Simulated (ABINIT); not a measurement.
# TlBr (Pm-3m): G0W0 in ABINIT against the bands in the screening, part 2 of 2

Wanted: the cheapest bands in the screening that holds the gap of TlBr (Pm-3m).

ABINIT 10.8.3; PBE and many-body steps on it, plane waves. Known limits of the many-body steps: not at the basis limit; exchange with frozen shells missing; no spin-orbit coupling; coarse k mesh.

So far. Step 2 (Screening, 4×4×4 mesh, 18 bands, screening to 195.9 eV): Local fields lower ε∞ by 13 %. On a Γ-centred mesh this coarse the value itself is usually too large, while a short band sum pulls it down. Step 5 (42 bands): The gap on the mesh goes from 1.86 eV to 2.72 eV, a correction of +0.85 eV.

## (6) Screening, 4×4×4 mesh, 153 bands, screening to 195.9 eV

This step: RPA screening on PBE, plane waves, norm-conserving pseudopotentials.

Input file run.abi:

```
acell 3*1.0 Angstrom
rprim 
  3.980000000000 0.000000000000 0.000000000000
  0.000000000000 3.980000000000 0.000000000000
  0.000000000000 0.000000000000 3.980000000000
ntypat 2
znucl 81 35
natom 2
typat 1 2
xred 
  0.000000000000 0.000000000000 0.000000000000
  0.500000000000 0.500000000000 0.500000000000
pp_dirpath "pseudos"
pseudos "Tl.upf, Br.upf"
ecut 27
ngkpt 4 4 4
nshiftk 1
shiftk 0 0 0
kptopt 1
chksymbreak 0
istwfk *1
occopt 1
irdwfk 1
optdriver 3
nband 153
ecuteps 7.2
inclvkb 2
awtr 1
symchi 1
indata_prefix "in"
outdata_prefix "out"
tmpdata_prefix "tmp"
```

Started as:

```console
> OMP_NUM_THREADS=1 mpirun -n 4 abinit run.abi > log
```

The program printed:

```text
.Version 10.8.3 of ABINIT. v10.8.2 released Aug 2026.

 Symmetries : space group Pm -3 m (#221); Bravais cP (primitive cubic)
[... echo of the input left out ...]
== DATASET  1 ==================================================================
-   mpi_nproc: 4, omp_nthreads: 1 (-1 if OMP is not activated)

--- !DatasetInfo
iteration_state: {dtset: 1, }
dimensions: {natom: 2, nkpt: 10, mband: 153, nsppol: 1, nspinor: 1, nspden: 1, mpw: 2897, }
cutoff_energies: {ecut:  27.0, pawecutdg:  -1.0, }
[...]
--------------------------------------------------------------------------------
[... chi0 elements left out ...]
 For q-point:  0.000010 0.000020 0.000030
  dielectric constant =   6.5279
  dielectric constant without local fields =   7.7052

  Average fulfillment of the sum rule on Im[epsilon] for q-point    1 :    108.42  [%]
[... wings left out ...]
  q-point number  2        q = ( 0.250000, 0.000000, 0.000000) [r.l.u.]
--------------------------------------------------------------------------------
[... chi0 elements left out ...]
  Average fulfillment of the sum rule on Im[epsilon] for q-point    2 :    135.88  [%]

 [... 8 further q-points ...]
```

Elapsed: 40 s, on 4 MPI ranks of AMD EPYC 7R13 (Zen 3), shared host; peak memory 1 GiB.

This step gave:

```yaml
eps_infinity_with_local_fields_on_this_mesh_along_the_program_s_q_direction: 6.528
the_same_without_local_fields: 7.705
plasma_frequency: 20.91 eV
plane_waves_in_the_screening_matrix: 389
```

## (7) 153 bands

This step: G0W0 on PBE, plane waves, norm-conserving pseudopotentials.

run.abi, as its differences from that of step 6:

```diff
@@ -23,8 +23,17 @@
 irdwfk 1
-optdriver 3
+optdriver 4
 nband 153
+gwcalctyp 0
+ecutsigx 27
+symsigma 1
+nkptgw 2
+kptgw 
+  0.5000000000 0.0000000000 0.0000000000
+  0.0000000000 0.0000000000 0.0000000000
+bdgw 
+  8 13
+  8 12
 ecuteps 7.2
-inclvkb 2
-awtr 1
-symchi 1
+irdscr 1
+ppmodel 1
 indata_prefix "in"
```

The program printed:

```text
.Version 10.8.3 of ABINIT. v10.8.2 released Aug 2026.

 Symmetries : space group Pm -3 m (#221); Bravais cP (primitive cubic)
[... echo of the input left out ...]
== DATASET  1 ==================================================================
-   mpi_nproc: 4, omp_nthreads: 1 (-1 if OMP is not activated)

--- !DatasetInfo
iteration_state: {dtset: 1, }
dimensions: {natom: 2, nkpt: 10, mband: 153, nsppol: 1, nspinor: 1, nspden: 1, mpw: 2897, }
cutoff_energies: {ecut:  27.0, pawecutdg:  -1.0, }
[...]
Band     E0 <VxcDFT>   SigX SigC(E0)      Z dSigC/dE  Sig(E)    E-E0       E
[...]
11   9.211  -8.096  -3.650  -3.992   0.818  -0.222  -7.725   0.371   9.582
       12   9.211  -8.096  -3.650  -3.992   0.818  -0.222  -7.725   0.371   9.582

== END DATASET(S) ==============================================================
================================================================================

 -outvars: echo values of variables after computation  --------
           etotal      0.0000000000E+00
            nband         153
             nkpt          10
          spgroup         221
 [... the other variables as echoed above ...]

 Calculation completed.
```

It took 40 s on 4 MPI ranks; peak memory 1.3 GiB; 2.6 min of CPU time.

This step gave:

```
G0W0 gap on the points computed              : 2.83 eV
starting gap on the mesh                     : 1.863 eV
k of the valence top                         : 0.5, 0, 0
k of the conduction bottom                   : 0.5, 0, 0
least direct G0W0 gap on the computed points : 2.83 eV
```

Against the run before, the gap moves by +0.113 eV.

## (8) Screening, 4×4×4 mesh, 341 bands, screening to 195.9 eV

This step: RPA screening on PBE, plane waves, norm-conserving pseudopotentials.

run.abi, as its differences from that of step 7:

```diff
@@ -23,17 +23,8 @@
 irdwfk 1
-optdriver 4
-nband 153
-gwcalctyp 0
-ecutsigx 27
-symsigma 1
-nkptgw 2
-kptgw 
-  0.5000000000 0.0000000000 0.0000000000
-  0.0000000000 0.0000000000 0.0000000000
-bdgw 
-  8 13
-  8 12
+optdriver 3
+nband 341
 ecuteps 7.2
-irdscr 1
-ppmodel 1
+inclvkb 2
+awtr 1
+symchi 1
 indata_prefix "in"
```

The program printed:

```text
.Version 10.8.3 of ABINIT. v10.8.2 released Aug 2026.

 Symmetries : space group Pm -3 m (#221); Bravais cP (primitive cubic)
[... echo of the input left out ...]
== DATASET  1 ==================================================================
-   mpi_nproc: 4, omp_nthreads: 1 (-1 if OMP is not activated)

--- !DatasetInfo
iteration_state: {dtset: 1, }
dimensions: {natom: 2, nkpt: 10, mband: 341, nsppol: 1, nspinor: 1, nspden: 1, mpw: 2897, }
cutoff_energies: {ecut:  27.0, pawecutdg:  -1.0, }
[...]
--------------------------------------------------------------------------------
[... chi0 elements left out ...]
 For q-point:  0.000010 0.000020 0.000030
  dielectric constant =   6.5308
  dielectric constant without local fields =   7.7107

  Average fulfillment of the sum rule on Im[epsilon] for q-point    1 :    136.02  [%]
[... wings left out ...]
  q-point number  2        q = ( 0.250000, 0.000000, 0.000000) [r.l.u.]
--------------------------------------------------------------------------------
[... chi0 elements left out ...]
  Average fulfillment of the sum rule on Im[epsilon] for q-point    2 :    158.63  [%]

 [... 8 further q-points ...]
```

Elapsed: 89 s, on 4 MPI ranks; peak memory 1.8 GiB; 5.9 min of CPU time.

Numbers from this step:

```
ε∞ with local fields, on this mesh, along the program's q direction : 6.531
the same without local fields                                       : 7.711
plasma frequency                                                    : 20.91 eV
plane waves in the screening matrix                                 : 389
```

## (9) 341 bands

This step: G0W0 on PBE, plane waves, norm-conserving pseudopotentials.

run.abi, as its differences from that of step 8:

```diff
@@ -23,8 +23,17 @@
 irdwfk 1
-optdriver 3
-nband 341
+optdriver 4
+nband 153
+gwcalctyp 0
+ecutsigx 27
+symsigma 1
+nkptgw 2
+kptgw 
+  0.5000000000 0.0000000000 0.0000000000
+  0.0000000000 0.0000000000 0.0000000000
+bdgw 
+  8 13
+  8 12
 ecuteps 7.2
-inclvkb 2
-awtr 1
-symchi 1
+irdscr 1
+ppmodel 1
 indata_prefix "in"
```

The program printed:

```text
.Version 10.8.3 of ABINIT. v10.8.2 released Aug 2026.

 Symmetries : space group Pm -3 m (#221); Bravais cP (primitive cubic)
[... echo of the input left out ...]
== DATASET  1 ==================================================================
-   mpi_nproc: 4, omp_nthreads: 1 (-1 if OMP is not activated)

--- !DatasetInfo
iteration_state: {dtset: 1, }
dimensions: {natom: 2, nkpt: 10, mband: 153, nsppol: 1, nspinor: 1, nspden: 1, mpw: 2897, }
cutoff_energies: {ecut:  27.0, pawecutdg:  -1.0, }
[...]
Band     E0 <VxcDFT>   SigX SigC(E0)      Z dSigC/dE  Sig(E)    E-E0       E
[...]
11   9.211  -8.096  -3.650  -4.017   0.819  -0.221  -7.745   0.351   9.561
       12   9.211  -8.096  -3.650  -4.017   0.819  -0.221  -7.745   0.351   9.561

== END DATASET(S) ==============================================================
================================================================================

 -outvars: echo values of variables after computation  --------
           etotal      0.0000000000E+00
            nband         153
             nkpt          10
          spgroup         221
 [... the other variables as echoed above ...]

 Calculation completed.
```

Wall time 40 s (4 MPI ranks); peak memory 1.3 GiB; 2.7 min of CPU time.

This step gave:

- G0W0 gap on the points computed: 2.846 eV
- starting gap on the mesh: 1.863 eV
- k of the valence top: 0.5, 0, 0
- k of the conduction bottom: 0.5, 0, 0
- least direct G0W0 gap on the computed points: 2.846 eV

Against the run before, the gap moves by +0.016 eV.

## (10) Side by side

Times are wall times on 4 MPI ranks of AMD EPYC 7R13 (Zen 3), shared host, good to a factor of about two. A run's time includes the screening step that it read.

| run | mesh | bands | screening cutoff (eV) | DFT gap (eV) | gap on the mesh (eV) | direct (eV) | ε∞ used | time |
| --- | --- | --- | --- | --- | --- | --- | --- | --- |
| 18 bands | 4×4×4 | 153 | 195.9 | 1.863 | 2.694 | 2.694 | 6.43 | 45 s |
| 42 bands | 4×4×4 | 153 | 195.9 | 1.863 | 2.717 | 2.717 | 6.50 | 51 s |
| 153 bands | 4×4×4 | 153 | 195.9 | 1.863 | 2.830 | 2.830 | 6.53 | 80 s |
| 341 bands | 4×4×4 | 153 | 195.9 | 1.863 | 2.846 | 2.846 | 6.53 | 2.2 min |

## (11) Summary of results

- 18 bands: 2.694 eV
- 42 bands: 2.717 eV
- 153 bands: 2.830 eV
- 341 bands: 2.846 eV
- known limits: not at the basis limit; exchange with frozen shells missing; no spin-orbit coupling; coarse k mesh

**Reading.** The setting moved: bands in the screening. From 18 bands to 341 bands the gap moves by +0.15 eV, for 2.9 times the time. The last step still moves it by +0.016 eV. Bands and screening cutoff are coupled, so a series along one setting does not show full convergence. Bands and cutoff are finite, so the gap is not at the basis limit. The miss can reach some tenths of an eV and take either sign; the mesh is an error of its own. In the G0W0 runs levels were corrected at 2 k points alone, so a gap called «on the mesh» is the least over those, and an edge elsewhere would be missed. The 4×4×4 mesh is coarse for this cell, which bears on the long-range parts of exchange and screening. Where an edge is built on 6p states of lead, bismuth or thallium, scalar-relativistic gaps usually stand too wide, by a few tenths to over one eV. The norm-conserving file of at least one element keeps a d shell over frozen s and p shells of the same row. Exchange with those shells is missing from the self-energy, an error of 0.3 to 0.9 eV in cases checked, whose sign depends on which edge lies on those atoms. The many-body steps are scalar-relativistic: spin-orbit coupling is not in them.

[Paths, hosts, dates, memory and timing lines, banners, echoed tables and standing remarks are left out of the program output.]

[Logs are printed without paths, hosts, clocks, repeated set-up lines and the standing remarks that a program may print on its own settings, such as how far it seeks lower states.]

[Runs of the session that timed out or met a known fault of the program may be left out.]

[Hosts, paths, dates, database ids (printed as entryN), source tags and the programs' standing remarks are cut or masked in the printed files.]

[G0W0 gaps are taken among the corrected bands and points alone; a level outside them can change the order at an edge.]

[Where the unnamed code stands beside ABINIT at settings called matched, ABINIT's density can come from a denser mesh and the files from another edition; pairs whose starting gaps differed by over 0.03 eV were left out, so agreement reads better than it is.]
